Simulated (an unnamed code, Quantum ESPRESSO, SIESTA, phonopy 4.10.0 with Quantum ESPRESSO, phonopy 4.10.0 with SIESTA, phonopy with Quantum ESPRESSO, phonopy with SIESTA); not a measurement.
**ZrO2 (Cubic zirconia): what a setting does to phonons from forces**

Wanted: convergence of finite-displacement phonons of ZrO2 (Cubic zirconia).

Calculated with Quantum ESPRESSO 7.5; DFT PBE, scalar-relativistic, plane waves, JTH PAW pseudopotentials (first level).

The database entry behind the starting cell differs from later determinations by our own check (about 0.5 % short), so it need not match the best structure at ambient conditions.

### Step 1. Starting point

The structure is cubic, space group Fm-3m (No. 225). The conventional cell has a = 5.070 Å, b = 5.070 Å, c = 5.070 Å, α = 90.00°, β = 90.00°, γ = 90.00°. Nearest to Zr lie 8 O at 2.20 Å. O has 4 Zr at 2.20 Å nearest. Farther neighbours and most contacts between anions are not listed.

Coordinates:

```cif
data_structure
_symmetry_space_group_name_H-M 'Fm-3m'
_symmetry_Int_Tables_number 225
_cell_length_a 5.0700
_cell_length_b 5.0700
_cell_length_c 5.0700
_cell_angle_alpha 90.000
_cell_angle_beta 90.000
_cell_angle_gamma 90.000
_cell_volume 130.32
loop_
_atom_site_label
_atom_site_type_symbol
_atom_site_symmetry_multiplicity
_atom_site_Wyckoff_symbol
_atom_site_fract_x
_atom_site_fract_y
_atom_site_fract_z
_atom_site_occupancy
Zr1 Zr 4 a 0.00000 0.00000 0.00000 1
O1 O 8 c 0.75000 0.25000 0.75000 1
```

### Step 2. A first look

A cheap run with smearing and empty bands tells whether the crystal has a gap, which sets the smearing width and the k meshes later on.

This step: DFT PBE, scalar-relativistic, plane waves, PAW; PAW set soft_1 (unnamed code).

input.yaml reads:

```yaml
crystal:
  lattice:
    - [-2.535, 0.0, 2.535]
    - [0.0, 2.535, 2.535]
    - [-2.535, 2.535, 0.0]
  atoms:
    - { symbol: Zr, position: [0.0, 0.0, 0.0] }
    - { symbol: O, position: [0.75, 0.75, 0.75] }
    - { symbol: O, position: [0.25, 0.25, 0.25] }
kpoints:
  mp_grid: { grid: [6, 6, 6] }
hamiltonian:
  xc: pbe
  pseudopotentials: { kind: paw, paw: { folder: soft_1 } }
scf:
  occupations: { method: gaussian, width: 0.1 }
output:
  forces: true
  stress: true
  eigenvalues: true
```

Launch:

```
$ dft run input.yaml --threads 2 --pin off --max-ram 5120MiB --backend cpu --events-out ev --progress --plain --runs-dir out
```

Numbers of over 12 decimals in the logs are rounded to 6 here.

What it wrote:

```text
Engine: dft, aarch64-unknown-linux-gnu
Pseudopotentials: kind: paw
Pseudopotential: Zr, paw, valence charge 12, recommended cutoff 420 eV (normal), soft_1/Zr.paw
Pseudopotential: O, paw, valence charge 6, recommended cutoff 420 eV (normal), soft_1/O.paw
Functional definition: PBE
  parameter kappa = 0.804
  parameter beta = 0.066725
  exchange = pbe_x(kappa = kappa, mu = beta*pi^2/3)
  correlation = pbe_c(beta = beta)
Crystal: 3 atoms, lattice volume = 32.581 Å³
Basis set: ecut = 420 eV, 609 PW (Γ), exchange–correlation on 48×48×48 points (8 copies of the dense FFT grid, shifted against one another)
Bands: 16, of which v1, the nominal top of the filled ones, is band 12 counted from 1 (11 counted from 0)
Symmetry: 48 space group operations
Space group: Fm-3m (ITA 225), of the structure as read, at distance tolerance 3.2e-5 Å
k-points: 16 of 216
Non-local potential: Zr, projectors of the file, l = 0: 3, l = 1: 2, l = 2: 2, l = 3: 1
[...]
E_ewald      = -1845.751294
  E_smearing   = -0.000000  (= −TS)
  E_closure    = 0.000000  (closes the sum)
  Σ components = -5323.835838   (vs F -5323.835838, Δ=0.00e0)
--- Forces (eV/Å), atoms counted from 1 ---
  atom   1  Zr     0.00000000     0.00000000    -0.00000000
  atom   2  O     -0.00000000     0.00000000    -0.00000000
  atom   3  O      0.00000000     0.00000000     0.00000000
  max |Σ_I F_I| component: 4.63e-18 eV/Å
--- Stress (GPa, compression-positive) ---
        6.754355      -0.000000      -0.000000
       -0.000000       6.754355      -0.000000
       -0.000000      -0.000000       6.754355
  P = ⅓ Tr σ = 6.7544 GPa (67.544 kbar)
--- Band table (eV; the first three rows and the last of 16) ---
  k-point 0: bands = [... 8 lower, 6.9944, 11.7582, 11.7582, 11.7582, 15.6898, 15.6898, 18.9596, 21.8023]
  k-point 1: bands = [... 8 lower, 7.7208, 11.1552, 11.3070, 11.3070, 16.1419, 16.1419, 19.5614, 21.1292]
  k-point 2: bands = [... 8 lower, 9.1103, 10.2120, 10.7583, 10.7583, 16.4663, 16.4663, 18.6925, 20.9509]
  k-point 15: bands = [... 8 lower, 9.5015, 10.3167, 10.8617, 12.1441, 16.5666, 17.0441, 18.4184, 19.0752]
[key lines of the parts left out:]
SCF converged after 6 iterations
Free energy (F): -5323.835838 eV
Fermi energy:    13.992620 eV
```

Elapsed: 0.81 s, on 2 threads of Arm Neoverse V2, shared host; peak memory 0.26 GiB.

Numbers from this step:

```
pressure          : 6.754 GPa
gap on the k-mesh : 3.396 eV
volume per atom   : 10.86 Å³
```

A gap of 3.4 eV opens on this mesh, so the crystal is taken as an insulator; the start stands at 6.8 GPa.

### Step 3. The level's own cell, Quantum ESPRESSO PBE

A level has its own equilibrium cell, which is sought here; levels that aren't relaxed below take the first one's cell. Plane waves with JTH PAW potentials: the basis doesn't move with the atoms and converges with the cutoff.

This step: DFT PBE, scalar-relativistic, plane waves, JTH PAW pseudopotentials (Quantum ESPRESSO 7.5).

relax.py reads:

```python
import os
import numpy as np
from ase.io import read, write
from ase.calculators.espresso import Espresso, EspressoProfile
from ase.constraints import FixSymmetry
from ase.optimize import BFGS
from ase.filters import FrechetCellFilter

def calculator(label):
    return Espresso(profile=EspressoProfile(command='mpirun -n 2 pw.x -nk 2', pseudo_dir=os.path.abspath('pseudo')), directory=label,
                    pseudopotentials={'Zr': 'Zr.upf', 'O': 'O.upf'}, kpts=(6, 6, 6),
                    input_data=dict(ecutwfc=68.0, ecutrho=340.0, occupations='smearing', smearing='gaussian', degauss=0.002, conv_thr=1e-10,
                                    mixing_beta=0.7, electron_maxstep=200, tprnfor=True, tstress=True))

atoms = read('POSCAR')
atoms.set_constraint(FixSymmetry(atoms, symprec=1e-3))
atoms.calc = calculator('relax')
opt = BFGS(FrechetCellFilter(atoms), trajectory='relax.traj')
if not opt.run(fmax=0.002, steps=80):
    raise RuntimeError('relaxation not converged')
print('cell', atoms.cell.cellpar().round(4), 'volume per atom', round(atoms.get_volume() / len(atoms), 4))
```

POSCAR reads:

```
Zr O 
 1.0000000000000000
    -2.5350000000000001    0.0000000000000000    2.5350000000000001
     0.0000000000000000    2.5350000000000001    2.5350000000000001
    -2.5350000000000001    2.5350000000000001    0.0000000000000000
 Zr  O  
   1   2
Direct
 -0.0000000000000000  0.0000000000000000 -0.0000000000000000
  0.7500000000000000  0.7500000000000000  0.7500000000000000
  0.2500000000000000  0.2500000000000000  0.2500000000000000
```

Launch:

```
$ python relax.py
```

What it wrote:

```text
[clock times left out]
Step          Energy          fmax
BFGS:    0    -5319.868311        0.417327
BFGS:    1    -5319.875052        0.314265
BFGS:    2    -5319.884754        0.008846
BFGS:    3    -5319.884761        0.000000
cell [ 3.6146  3.6146  3.6146 60.     60.     60.    ] volume per atom 11.1315
```

The steps of the relaxation:

```csv
step,energy less that of the first step (eV),volume (Å³)
1,0.0000,32.58
2,-0.0067,32.78
3,-0.0164,33.38
4,-0.0165,33.39
```

```csv
"conventional cell, symmetrised",before,after,change
a (Å),5.070,5.112,+0.8 %
b (Å),5.070,5.112,+0.8 %
c (Å),5.070,5.112,+0.8 %
volume (Å³/atom),10.86,11.13,+2.5 %
```

The relaxed structure:

```
Zr O
1.0
    -2.55593    0.00000    2.55593
     0.00000    2.55593    2.55593
    -2.55593    2.55593    0.00000
Zr O
1 2
Direct
  0.00000 0.00000 0.00000
  0.75000 0.75000 0.75000
  0.25000 0.25000 0.25000
```

Numbers from this step:

```yaml
volume_per_atom: 11.13 Å³
```

The cutoff is raised for this step, since the stress converges more slowly than the forces and a low one would shrink the cell.

### Step 4. Forces on displaced atoms, Quantum ESPRESSO PBE (own cell)

At the zone centre all cells move alike, so single atoms of the unit cell are moved, by 0.02 Å along the few directions that symmetry leaves unlike. A plane-wave run of another program serves as the yardstick of the series.

forces.py reads:

```python
import os
import numpy as np
from ase.io import read, write
from ase.calculators.espresso import Espresso, EspressoProfile
from glob import glob

def calculator(label):
    return Espresso(profile=EspressoProfile(command='mpirun -n 2 pw.x -nk 2', pseudo_dir=os.path.abspath('pseudo')), directory=label,
                    pseudopotentials={'Zr': 'Zr.upf', 'O': 'O.upf'}, kpts=(6, 6, 6),
                    input_data=dict(ecutwfc=50.0, ecutrho=250.0, occupations='smearing', smearing='gaussian', degauss=0.002, conv_thr=1e-10,
                                    mixing_beta=0.7, electron_maxstep=200, tprnfor=True, tstress=False))

forces = []
for name in sorted(glob('POSCAR-*')):
    atoms = read(name, format='vasp')
    atoms.calc = calculator(name.replace('POSCAR', 'disp'))
    forces.append(atoms.get_forces())
    print(name, 'energy', round(atoms.get_potential_energy(), 6), 'eV  largest force', round(float(abs(forces[-1]).max()), 5), 'eV/A', flush=True)
np.save('forces.npy', np.array(forces))
```

POSCAR reads:

```
Zr O 
 1.0000000000000000
    -2.5559299999999996    0.0000000000000000    2.5559299999999996
     0.0000000000000000    2.5559299999999996    2.5559299999999996
    -2.5559299999999996    2.5559299999999996    0.0000000000000000
 Zr  O  
   1   2
Direct
 -0.0000000000000000  0.0000000000000000 -0.0000000000000000
  0.7500000000000000  0.7500000000000000  0.7500000000000000
  0.2500000000000000  0.2500000000000000  0.2500000000000000
```

displace.py reads:

```python
import phonopy
from phonopy.interface.calculator import read_crystal_structure, write_supercells_with_displacements

cell, info = read_crystal_structure('POSCAR', interface_mode='vasp')
ph = phonopy.Phonopy(cell, supercell_matrix=[1, 1, 1], primitive_matrix='P')
ph.generate_displacements(distance=0.02)
write_supercells_with_displacements('vasp', ph.supercell, ph.supercells_with_displacements)
ph.save('phonopy_disp.yaml')
print(len(ph.supercells_with_displacements), 'displaced supercells of', len(ph.supercell), 'atoms')
```

Launch:

```
$ python displace.py
$ python forces.py
```

What it wrote:

```text
POSCAR-001 energy -5319.834878 eV  largest force 0.05948 eV/A
POSCAR-002 energy -5319.833726 eV  largest force 0.14076 eV/A
```

The largest force components lie between 0.059 and 0.14 eV/Å. The forces are taken at 50 Ry, well under the cutoff of the relaxation, so they carry a larger basis error.

### Step 5. From forces to phonons, Quantum ESPRESSO PBE (own cell)

Forces over shifts give the constants, symmetry fills in the rest, and the drift of the forces is removed so that the acoustic modes vanish at Γ.

phonons.py reads:

```python
import numpy as np
import phonopy

ph = phonopy.load('phonopy_disp.yaml', produce_fc=False, is_nac=False)
f = np.load('forces.npy')
ph.forces = f - f.mean(axis=1, keepdims=True)
ph.produce_force_constants()
ph.symmetrize_force_constants()
ph.run_qpoints([[0, 0, 0]])
print('THz', np.round(ph.qpoints.frequencies[0], 3))
ph.set_irreps([0, 0, 0], degeneracy_tolerance=0.05)
ph.show_irreps()
```

Launch:

```
$ python phonons.py
```

What it wrote:

```text
THz [-0.    -0.     0.     6.586  6.586  6.586 16.493 16.493 16.493]

-------------------------------
  Irreducible representations
-------------------------------
q-point: [0. 0. 0.]
Point group: m-3m
Point group at q-point: m-3m

Original rotation matrices:

     1         2         3         4         5         6
 --------  --------  --------  --------  --------  --------
  1  0  0  -1  0  0   1  1  1  -1 -1 -1   0  1  0   0 -1  0
  0  1  0   0 -1  0   0  0 -1   0  0  1   1  0  0  -1  0  0
  0  0  1   0  0 -1  -1  0  0   1  0  0  -1 -1 -1   1  1  1

     7         8         9        10        11        12
 --------  --------  --------  --------  --------  --------
  0  0 -1   0  0  1   0  0  1   0  0 -1  -1  0  0   1  0  0
  1  1  1  -1 -1 -1  -1 -1 -1   1  1  1   0 -1  0   0  1  0
  0 -1  0   0  1  0   1  0  0  -1  0  0   1  1  1  -1 -1 -1

    13        14        15        16        17        18
 --------  --------  --------  --------  --------  --------
 -1 -1 -1   1  1  1   0 -1  0   0  1  0   0  0  1   0  0 -1
  0  0  1   0  0 -1  -1  0  0   1  0  0   0  1  0   0 -1  0
  0  1  0   0 -1  0   0  0 -1   0  0  1  -1 -1 -1   1  1  1

    19        20        21        22        23        24
 --------  --------  --------  --------  --------  --------
 -1  0  0   1  0  0  -1 -1 -1   1  1  1   0 -1  0   0  1  0
  0  0 -1   0  0  1   1  0  0  -1  0  0   1  1  1  -1 -1 -1
  0 -1  0   0  1  0   0  0  1   0  0 -1  -1  0  0   1  0  0

    25        26        27        28        29        30
 --------  --------  --------  --------  --------  --------
  1  0  0  -1  0  0   1  1  1  -1 -1 -1   0  1  0   0 -1  0
 -1 -1 -1   1  1  1   0 -1  0   0  1  0   0  0  1   0  0 -1
  0  1  0   0 -1  0   0  0 -1   0  0  1   1  0  0  -1  0  0

    31        32        33        34        35        36
 --------  --------  --------  --------  --------  --------
  0  0 -1   0  0  1  -1 -1 -1   1  1  1   0 -1  0   0  1  0
[...]
37        38        39        40        41        42
 --------  --------  --------  --------  --------  --------
[...]
43        44        45        46        47        48
 --------  --------  --------  --------  --------  --------
[...]
Transformation matrix:

-0.500  0.000 -0.500
 0.000  0.500  0.500
 0.500  0.500  0.000

Rotation matrices after transformation matrix:

     E         i        C4        S4       C4^2       sgh
 --------  --------  --------  --------  --------  --------
[...]
C4        S4       C4^2       sgh       C2        sgd
 --------  --------  --------  --------  --------  --------
[...]
C4^2       sgh       C2        sgd       C3        S6
 --------  --------  --------  --------  --------  --------
[...]
C2        sgd       C3        S6        C4        S4
 --------  --------  --------  --------  --------  --------
[...]
C3        S6        C2        sgd       C3        S6
 --------  --------  --------  --------  --------  --------
[...]
C4        S4        C3        S6        C4        S4
 --------  --------  --------  --------  --------  --------
[...]
0  1  0   0 -1  0   0  0  1   0  0 -1   0  0  1   0  0 -1
  1  0  0  -1  0  0   1  0  0  -1  0  0   0 -1  0   0  1  0

    C3        S6        C2        sgd       C3        S6
 --------  --------  --------  --------  --------  --------
  0 -1  0   0  1  0  -1  0  0   1  0  0   0 -1  0   0  1  0
  0  0  1   0  0 -1   0  0  1   0  0 -1   0  0 -1   0  0  1
 -1  0  0   1  0  0   0  1  0   0 -1  0   1  0  0  -1  0  0

    C2        sgd       C3        S6        C4        S4
 --------  --------  --------  --------  --------  --------
 -1  0  0   1  0  0   0  1  0   0 -1  0   1  0  0  -1  0  0
  0  0 -1   0  0  1   0  0 -1   0  0  1   0  0 -1   0  0  1
  0 -1  0   0  1  0  -1  0  0   1  0  0   0  1  0   0 -1  0

Character table:

  1 (  -0.000): T1u
    ( 3,   0.0) ( 3, 180.0) ( 1,   0.0) ( 1, 180.0) ( 1, 180.0) ( 1,   0.0)
    ( 1,   0.0) ( 1, 180.0) ( 1, 180.0) ( 1,   0.0) ( 1, 180.0) ( 1,   0.0)
    ( 1, 180.0) ( 1,   0.0) ( 1, 180.0) ( 1,   0.0) ( 0,   0.0) ( 0,   0.0)
    ( 1, 180.0) ( 1,   0.0) ( 0,   0.0) ( 0,   0.0) ( 1,   0.0) ( 1, 180.0)
    ( 0,   0.0) ( 0,   0.0) ( 1, 180.0) ( 1,   0.0) ( 0,   0.0) ( 0,   0.0)
    ( 1,   0.0) ( 1, 180.0) ( 0,   0.0) ( 0,   0.0) ( 1,   0.0) ( 1, 180.0)
    ( 0,   0.0) ( 0,   0.0) ( 1, 180.0) ( 1,   0.0) ( 0,   0.0) ( 0,   0.0)
    ( 1, 180.0) ( 1,   0.0) ( 0,   0.0) ( 0,   0.0) ( 1,   0.0) ( 1, 180.0)

  4 (   6.586): T1u
    ( 3,   0.0) ( 3, 180.0) ( 1,   0.0) ( 1, 180.0) ( 1, 180.0) ( 1,   0.0)
    ( 1,   0.0) ( 1, 180.0) ( 1, 180.0) ( 1,   0.0) ( 1, 180.0) ( 1,   0.0)
    ( 1, 180.0) ( 1,   0.0) ( 1, 180.0) ( 1,   0.0) ( 0,   0.0) ( 0,   0.0)
    ( 1, 180.0) ( 1,   0.0) ( 0,   0.0) ( 0,   0.0) ( 1,   0.0) ( 1, 180.0)
    ( 0,   0.0) ( 0,   0.0) ( 1, 180.0) ( 1,   0.0) ( 0,   0.0) ( 0,   0.0)
    ( 1,   0.0) ( 1, 180.0) ( 0,   0.0) ( 0,   0.0) ( 1,   0.0) ( 1, 180.0)
    ( 0,   0.0) ( 0,   0.0) ( 1, 180.0) ( 1,   0.0) ( 0,   0.0) ( 0,   0.0)
    ( 1, 180.0) ( 1,   0.0) ( 0,   0.0) ( 0,   0.0) ( 1,   0.0) ( 1, 180.0)

  7 (  16.493): T2g
    ( 3,   0.0) ( 3,   0.0) ( 1, 180.0) ( 1, 180.0) ( 1, 180.0) ( 1, 180.0)
    ( 1, 180.0) ( 1, 180.0) ( 1, 180.0) ( 1, 180.0) ( 1,   0.0) ( 1,   0.0)
    ( 1, 180.0) ( 1, 180.0) ( 1,   0.0) ( 1,   0.0) ( 0,   0.0) ( 0,   0.0)
    ( 1,   0.0) ( 1,   0.0) ( 0,   0.0) ( 0,   0.0) ( 1, 180.0) ( 1, 180.0)
    ( 0,   0.0) ( 0,   0.0) ( 1,   0.0) ( 1,   0.0) ( 0,   0.0) ( 0,   0.0)
    ( 1, 180.0) ( 1, 180.0) ( 0,   0.0) ( 0,   0.0) ( 1, 180.0) ( 1, 180.0)
    ( 0,   0.0) ( 0,   0.0) ( 1,   0.0) ( 1,   0.0) ( 0,   0.0) ( 0,   0.0)
    ( 1,   0.0) ( 1,   0.0) ( 0,   0.0) ( 0,   0.0) ( 1, 180.0) ( 1, 180.0)
```

Worked out from the results:

* highest optical zone-centre mode (no LO-TO term): 550.1 cm⁻¹
* lowest optical zone-centre mode: 219.7 cm⁻¹

No LO-TO term; unit eigenvectors of the mass-weighted matrix. Modes at Γ, with each element's share of the kinetic energy:

```csv
mode,frequency (cm⁻¹),symmetry,Zr %,O %
1,0.0,T1u,74,26
2,0.0,T1u,74,26
3,0.0,T1u,74,26
4,219.7,T1u,26,74
5,219.7,T1u,26,74
6,219.7,T1u,26,74
7,550.1,T2g,0,100
8,550.1,T2g,0,100
9,550.1,T2g,0,100
```

Displacements in mode 4 (219.7 cm⁻¹), the largest set to 1:
```
Zr1  0.00 -0.15 -0.35
O2   0.00  0.41  1.00
O3   0.00  0.41  1.00
```

Displacements in mode 7 (550.1 cm⁻¹), the largest set to 1:
```
Zr1  0.00  0.00  0.00
O2   0.00  0.00 -1.00
O3   0.00  0.00  1.00
```

The lowest optical mode at Γ lies at 220 cm⁻¹.

### Step 6. Displaced cells, cutoff 600 Ry

The cutoff sets the plane-wave basis or, with atomic orbitals, the real-space grid on which the energy ripples as atoms move; second derivatives magnify both errors, so it is scanned. Strictly confined atomic orbitals (DZP) keep the basis small; forces then carry an error of the basis and a ripple from the real-space grid.

This step: DFT PBE, numerical atomic orbitals (DZP), PseudoDojo norm-conserving pseudopotentials converted to PSML (SIESTA 5.4.2).

forces.py reads:

```python
import os
import numpy as np
from ase.io import read, write
from ase.units import Rydberg
from ase.calculators.siesta import Siesta
from ase.calculators.siesta.parameters import Species
from glob import glob

def calculator(label):
    return Siesta(label='siesta', directory=label, command='mpirun -n 2 siesta < PREFIX.fdf > PREFIX.out', xc='PBE', basis_set='DZP',
                  energy_shift=0.005 * Rydberg, mesh_cutoff=600 * Rydberg, spin='non-polarized', pseudo_path=os.path.abspath('pseudo'), symlink_pseudos=True,
                  species=[Species(symbol=e, basis_set='DZP', pseudopotential=e + '.psml') for e in ['Zr', 'O']],
                  fdf_arguments={'kgrid.MonkhorstPack': ['6 0 0 0.0', '0 6 0 0.0', '0 0 6 0.0'], 'SCF.DM.Tolerance': 1e-6, 'MaxSCFIterations': 200, 'SCF.MustConverge': True,
                                 'ElectronicTemperature': '0.01 eV', 'SCF.Mixer.Weight': 0.2, 'SCF.Mixer.History': 8, 'Diag.ParallelOverK': True})

forces = []
for name in sorted(glob('POSCAR-*')):
    atoms = read(name, format='vasp')
    atoms.calc = calculator(name.replace('POSCAR', 'disp'))
    forces.append(atoms.get_forces())
    print(name, 'energy', round(atoms.get_potential_energy(), 6), 'eV  largest force', round(float(abs(forces[-1]).max()), 5), 'eV/A', flush=True)
np.save('forces.npy', np.array(forces))
```

POSCAR is that of step 4.

displace.py is that of step 4.

Launch:

```
$ python displace.py
$ python forces.py
```

What it wrote:

```text
POSCAR-001 energy -2282.118596 eV  largest force 0.09104 eV/A
POSCAR-002 energy -2282.117614 eV  largest force 0.15907 eV/A
```

The largest force components lie between 0.091 and 0.16 eV/Å.

### Step 7. From forces to phonons, cutoff 600 Ry

phonons.py is that of step 5.

Launch:

```
$ python phonons.py
```

What it wrote:

```text
THz [-0.     0.     0.     8.088  8.088  8.088 17.155 17.155 17.155]

-------------------------------
  Irreducible representations
-------------------------------
q-point: [0. 0. 0.]
Point group: m-3m
Point group at q-point: m-3m

Original rotation matrices:

     1         2         3         4         5         6
 --------  --------  --------  --------  --------  --------
  1  0  0  -1  0  0   1  1  1  -1 -1 -1   0  1  0   0 -1  0
  0  1  0   0 -1  0   0  0 -1   0  0  1   1  0  0  -1  0  0
  0  0  1   0  0 -1  -1  0  0   1  0  0  -1 -1 -1   1  1  1

     7         8         9        10        11        12
 --------  --------  --------  --------  --------  --------
[...]
13        14        15        16        17        18
 --------  --------  --------  --------  --------  --------
[...]
37        38        39        40        41        42
[...]
43        44        45        46        47        48
[...]
Transformation matrix:

-0.500  0.000 -0.500
 0.000  0.500  0.500
 0.500  0.500  0.000

[...]
C4        S4       C4^2       sgh       C2        sgd
[...]
C4^2       sgh       C2        sgd       C3        S6
[...]
C2        sgd       C3        S6        C4        S4
[...]
C3        S6        C2        sgd       C3        S6
[...]
C4        S4        C3        S6        C4        S4
[...]
C3        S6        C2        sgd       C3        S6
 --------  --------  --------  --------  --------  --------
[...]
C2        sgd       C3        S6        C4        S4
 --------  --------  --------  --------  --------  --------
[...]
0  0 -1   0  0  1   0  0 -1   0  0  1   0  0 -1   0  0  1
  0 -1  0   0  1  0  -1  0  0   1  0  0   0  1  0   0 -1  0

Character table:

  1 (  -0.000): T1u
    ( 3,   0.0) ( 3, 180.0) ( 1,   0.0) ( 1, 180.0) ( 1, 180.0) ( 1,   0.0)
    ( 1,   0.0) ( 1, 180.0) ( 1, 180.0) ( 1,   0.0) ( 1, 180.0) ( 1,   0.0)
    ( 1, 180.0) ( 1,   0.0) ( 1, 180.0) ( 1,   0.0) ( 0,   0.0) ( 0,   0.0)
[...]
4 (   8.088): T1u
[...]
7 (  17.155): T2g
[...]
( 0,   0.0) ( 0,   0.0) ( 1,   0.0) ( 1,   0.0) ( 0,   0.0) ( 0,   0.0)
    ( 1,   0.0) ( 1,   0.0) ( 0,   0.0) ( 0,   0.0) ( 1, 180.0) ( 1, 180.0)
```

The highest optical mode goes from 550 cm⁻¹ in the first run to 572 cm⁻¹ in the same cell.

[end of part 1 of 2]

[Host names and launcher messages were left out of these logs when they were recorded.]

[Logs are printed without paths, hosts, clocks, repeated set-up lines and the standing remarks that a program may print on its own settings, such as how far it seeks lower states.]

[Hosts, paths, dates, database ids (printed as entryN), source tags and the programs' standing remarks are cut or masked in the printed files.]
